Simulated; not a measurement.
# AlAs (F-43m): from the cell to its phonons

Aim: the vibrations of AlAs (F-43m), their spectra, and whether the structure is stable.

Method: DFT PBE, scalar-relativistic, plane waves, PAW.

Report form: the programs' logs are mostly left out.

## 1. The structure

The structure is cubic, space group F-43m (No. 216). Conventional cell: a = 5.661 Å, b = 5.661 Å, c = 5.661 Å, α = 90.00°, β = 90.00°, γ = 90.00°. Nearest to Al lie 4 As at 2.45 Å. As has 4 Al at 2.45 Å nearest. Farther neighbours are not listed.

## 2. Bringing the structure to rest

The cell and atoms are relaxed, since residual forces and stress would shift the frequencies.

The input, input.yaml:

```yaml
crystal:
  lattice:
    - [0.0, 2.8304, 2.8304]
    - [2.8304, 0.0, 2.8304]
    - [2.8304, 2.8304, 0.0]
  atoms:
    - { symbol: Al, position: [0.0, 0.0, 0.0] }
    - { symbol: As, position: [0.25, 0.25, 0.25] }
kpoints:
  mp_grid: { grid: [8, 8, 8] }
hamiltonian:
  xc: pbe
scf:
  occupations: { method: gaussian, width: 0.02 }
output:
  forces: true
  stress: true
  eigenvalues: true
  write_density: true
  write_potential: true
  elf: true
  volumetric_format: npy
relax:
  adjacent_minimum: "off"
  f_tol: 0.005
  max_steps: 80
  cell: { stress_tol: 0.05 }
```

The run is started by

```bash
$ dft run input.yaml --threads 4 --pin off --max-ram 7168MiB --backend cpu --events-out ev --progress --plain --runs-dir out
```

Elapsed: 1.1 s, on 4 threads of AMD EPYC 9R45, shared host; peak memory 0.42 GiB; 3.4 s of CPU time.

Relaxation path:

| step | energy less that of the first step (eV) | largest force component (eV/Å) | pressure (GPa) | volume (Å³) |
| --- | --- | --- | --- | --- |
| 1 | 0.0000 | 0.0000 | 2.59 | 45.35 |
| 2 | -0.0123 | 0.0000 | 0.33 | 46.76 |
| 3 | -0.0125 | 0.0000 | 0.02 | 46.97 |
| 4* | -0.0129 | 0.0000 | 0.03 | 46.97 |

Relaxation steps marked * repeat the geometry before them on a plane-wave basis chosen anew for their cell, so energy and pressure can jump there.

The run keeps the 24 symmetry operations that it works with, so distortions that break them were not tested.

| conventional cell, symmetrised | before | after | change |
| --- | --- | --- | --- |
| a (Å) | 5.661 | 5.728 | +1.2 % |
| b (Å) | 5.661 | 5.728 | +1.2 % |
| c (Å) | 5.661 | 5.728 | +1.2 % |
| volume (Å³/atom) | 22.67 | 23.49 | +3.6 % |

Final coordinates:

```
Al As
1.0
     0.00000    2.86381    2.86381
     2.86381    0.00000    2.86381
     2.86381    2.86381    0.00000
Al As
1 1
Cartesian
  0.0000 0.0000 0.0000
  1.4319 1.4319 1.4319
```

This step gave:

```yaml
pressure: 0.02868 GPa
gap_on_the_k_mesh: 1.503 eV
volume_per_atom: 23.49 Å³
direct_gap_on_mesh: 1.778 eV
```

Valence density in the ac plane of a cell with a along [110], b along [-110] and c along [001] of the cube at fractional y = 0.000, with atoms of Al and As within 0.2 Å of it. It is the smooth field of the valence electrons, not physical close to the nuclei.

Values in e/Å³, 9 rows by 16 columns, each cell a mean:
```
 0  0  0  0  1  0  0  0  0  0  0  0  1  0  0  0
 0  0  1  7 11  2  0  0  0  0  1  7 11  2  0  0
 0  0  1 10 16  2  0  0  0  0  1 10 16  2  0  0
 0  0  0  1  1  0  0  0  0  0  0  1  1  0  0  0
 0  0  0  0  0  0  0  0  0  0  0  0  0  0  0  0
 0  0  0  0  0  0  0  0  0  0  0  0  0  0  0  0
 0  0  0  0  0  0  0  0  0  0  0  0  0  0  0  0
 0  0  0  0  0  0  0  0  0  0  0  0  0  0  0  0
 0  0  0  0  0  0  0  0  0  0  0  0  0  0  0  0
```
Columns run along a (8.1 Å), rows up along c (5.7 Å), edges of the conventional cell, whose origin can differ from the input's. Atoms in or near the plane, at fractional coordinates: Al at (0.50, 0.00), Al at (0.00, 0.00), As at (0.75, 0.75), As at (0.25, 0.75).

Electrostatic potential energy in the ac plane of a cell with a along [110], b along [-110] and c along [001] of the cube at fractional y = 0.000, with atoms of Al and As within 0.2 Å of it. With pseudopotentials it is smooth inside the atoms' cores, unlike the true potential.

Ten even steps from '0' (-11 eV) to '9' (11 eV), each cell a mean:
```
41167667611430477677403
00452113540002541014520
35631661365346514741564
78715994178787418981478
99723993279998507970589
99850221589999721212799
99985335899999874347899
99998888999999998889999
99999999999999999999999
99999999999999999999999
99999999999999999999999
89999999999889999999998
67899999987667899999876
12689999852114789998741
10278998720100589998500
51068998601540378987304
```
Columns run along a (8.1 Å; values clipped at the 3rd and 97th percentile), rows up along c (5.7 Å), edges of the conventional cell, whose origin can differ from the input's. Atoms in or near the plane, at fractional coordinates: Al at (0.50, 0.00), Al at (0.00, 0.00), As at (0.75, 0.75), As at (0.25, 0.75).

ELF in the ac plane of a cell with a along [110], b along [-110] and c along [001] of the cube at fractional y = 0.000, with atoms of Al and As within 0.2 Å of it. It is the smooth field of the valence electrons, not physical close to the nuclei.

Ten even steps from '_' (0.01) to '@' (0.90), each cell a mean:
```
..::%%@@%%####%%@@%%::..__++@@%%######%%@@++__
..**@@@@%%####%%@@@@**..--@@@@%%##**##@@@@@@--
==%%@@%%**====**%%@@%%==**@@@@##++--++##@@@@**
--**%%##==::::==##%%**--==##%%**::..--**%%##==
..==****++::::++****==..::++****--::--****++::
__::++****++++****++::__..--++****++****++--..
____--++**####**++--______..==**######**==..__
____..--++****++--..________::==******==::____
______..::----::..____________..------..______
__________________________________..__________
______________________________________________
::::..____________..::::::..______________..::
==--::..________..::--==----..__________..----
----::..________..::--------::..______..::----
____::--::::::::--::______..----::::::----..__
::__==****++++****==__::....****++++++**++....
```
Columns run along a (8.1 Å), rows up along c (5.7 Å), edges of the conventional cell, whose origin can differ from the input's. Atoms in or near the plane, at fractional coordinates: Al at (0.50, 0.00), Al at (0.00, 0.00), As at (0.75, 0.75), As at (0.25, 0.75).

In this step the volume went from 22.67 to 23.49 Å³/atom.

## 3. Tight relaxation

Phonons need a cell at rest on their own settings, so the relaxation is repeated with tight tolerances on forces and stress on the k mesh and occupations of the first response run.

The input, input.yaml:

```yaml
crystal:
  lattice:
    - [0.0, 2.8638066099, 2.8638066099]
    - [2.8638066099, 0.0, 2.8638066099]
    - [2.8638066099, 2.8638066099, 0.0]
  atoms:
    - { symbol: Al, position: [0.0, 0.0, 0.0] }
    - { symbol: As, position: [0.25, 0.25, 0.25] }
kpoints:
  mp_grid: { grid: [8, 8, 8] }
hamiltonian:
  xc: pbe
scf:
  occupations: { method: fixed }
output:
  forces: true
  stress: true
  eigenvalues: true
relax:
  adjacent_minimum: "off"
  f_tol: 0.001
  max_steps: 60
  cell: { stress_tol: 0.01 }
```

The job ended after 0.83 s (4 threads; peak memory 0.41 GiB).

Little changed from the start: no atom moved by 0.005 Å and no cell edge by 0.1 %.

This step gave:

| Item | Value |
| --- | --- |
| pressure | 0.002955 GPa |
| gap on the k-mesh | 1.504 eV |
| volume per atom | 23.50 Å³ |
| direct gap on mesh | 1.775 eV |

The forces vanish by symmetry and the pressure is 0.003 GPa, within the tolerances set. The cell now holds 23.50 Å³/atom.

## 4. Linear response at the zone centre

The zone centre is the only wavevector solved here; it holds the modes that light can see, as far as symmetry allows. The response to a homogeneous field gives the Born charges and the dielectric tensor.

input.yaml, the sections that differ from step 3:

```yaml
crystal:
  lattice:
    - [0.0, 2.8641712015, 2.8641712015]
    - [2.8641712015, 0.0, 2.8641712015]
    - [2.8641712015, 2.8641712015, 0.0]
  atoms:
    - { symbol: Al, position: [0.0, 0.0, 0.0] }
    - { symbol: As, position: [0.25, 0.25, 0.25] }
output:
  eigenvalues: true
phonons:
  method: dfpt
  dielectric: true
  rigid_motions: translations
# kpoints, hamiltonian, scf: as in step 3
# relax: removed
```

Wall time 6.8 s (4 threads); peak memory 0.65 GiB.

This step gave:

```
sum-rule residual before enforcement                    : 1.48e-4 eV/Å²
miss of the charge sum rule                             : 2.22e-4 e
estimated error of the dielectric tensor                : 0.02668
estimated error of the Born charges                     : 0.01585 e
point group                                             : -43m
highest optical mode at the zone centre (no LO-TO term) : 345.5 cm⁻¹
lowest optical zone-centre mode                         : 345.5 cm⁻¹
mean high-frequency dielectric constant                 : 9.500
largest Born charge (third of the trace)                : 2.162 e
mean static dielectric constant                         : 11.57
top of the zone-centre spectrum with the field          : 381.2 cm⁻¹
```

Without the LO-TO term. Patterns of degenerate modes are one choice out of their space. The modes at Γ (shares of kinetic energy by element, %):

| mode | frequency (cm⁻¹) | symmetry | Al % | As % |
| --- | --- | --- | --- | --- |
| 1 | 0.0 | acoustic | 26 | 74 |
| 2 | 0.0 | acoustic | 26 | 74 |
| 3 | 0.0 | acoustic | 26 | 74 |
| 4 | 345.5 | T2 | 74 | 26 |
| 5 | 345.5 | T2 | 74 | 26 |
| 6 | 345.5 | T2 | 74 | 26 |

Displacements in mode 4 (345.5 cm⁻¹), the largest set to 1:
```
Al1  0.00  1.00 -0.01
As2  0.00 -0.36  0.00
```

Optical modes at the zone centre, without and with the macroscopic field of the longitudinal modes; each column is sorted by frequency, so a row need not hold one and the same mode. Modes with and without the field, by row:

| rank among optical modes | no field (cm⁻¹) | q along (1, 0, 0) (cm⁻¹) |
| --- | --- | --- |
| 1 | 345.5 | 345.5 |
| 2 | 345.5 | 345.5 |
| 3 | 345.5 | 381.2 |

Born charge (rows field, columns displacement) (e), principal values of the symmetric part by kind of site:

| atom | atoms with these values | low | middle | high | mean |
| --- | --- | --- | --- | --- | --- |
| Al1 | 1 | 2.16 | 2.16 | 2.16 | 2.16 |
| As2 | 1 | -2.16 | -2.16 | -2.16 | -2.16 |

In full for Al1:

```
2.16 0.00 0.00
0.00 2.16 0.00
0.00 0.00 2.16
```

High-frequency dielectric tensor:

```
9.50 0.00 0.00
0.00 9.50 0.00
0.00 0.00 9.50
```

Static dielectric tensor (ions relaxed, fixed cell):

```
11.57  0.00  0.00
 0.00 11.57  0.00
 0.00  0.00 11.57
```

Transverse modes. Lines of the infrared spectrum (strongest = 100):

| position (cm⁻¹) | label | relative intensity |
| --- | --- | --- |
| 346 | T2 | 100 |

Before it was imposed, the acoustic sum rule was missed by 1.5e-4 eV/Å² and the charge sum rule by 2.2e-4 e. Small misses are needed for a sound result but don't prove that mesh and cutoff are converged. The lowest optical mode is real, 346 cm⁻¹.

The log warns of the k mesh: “the force constants stand on the 8×8×8 k-mesh, whose period is 11.01 times the interband length at k = (0.0000, 0.0000, 0.0000), direct gap 1.775 eV, under 14: take them and everything formed from them as unconverged”.

## 5. What came out

* space group after relaxation (within 0.01 Å): F-43m
* volume per atom: 23.5 Å³
* gap on the k-mesh: 1.50 eV
* highest optical mode at the zone centre (no LO-TO term): 346 cm⁻¹
* top of the zone-centre spectrum with the field: 381 cm⁻¹
* lowest optical zone-centre mode: 346 cm⁻¹
* mean high-frequency dielectric constant: 9.50
* mean static dielectric constant: 11.6
* largest Born charge (third of the trace): 2.16 e
* imaginary modes at Γ (the only wavevector solved): none

In words: The structure is stable against zone-centre distortions, since no mode there is imaginary; other wavevectors were not solved, so zone-boundary instabilities are untested. Without the field, the optical modes at Γ form one degenerate level at 346 cm⁻¹. No dispersion was computed. The highest mode in this list at Γ, 345.5 cm⁻¹, is mostly motion of Al (74 % of the kinetic energy). With the macroscopic field of the longitudinal modes the top of the zone-centre spectrum lies at 381 cm⁻¹, against 346 cm⁻¹ without it. Lattice motion raises the mean dielectric constant from 9.500 to 11.57. The strongest infrared line is at 346 cm⁻¹. With the field response the log warns that the k mesh is coarse for the force constants too, so the frequencies may not be converged. These are harmonic frequencies at zero temperature: anharmonic shifts, linewidths and thermal expansion are left out.

[Logs are printed without paths, hosts, clocks, repeated set-up lines and the standing remarks that a program may print on its own settings, such as how far it seeks lower states.]

[Hosts, paths, dates, database ids (printed as entryN), source tags and the programs' standing remarks are cut or masked in the printed files.]
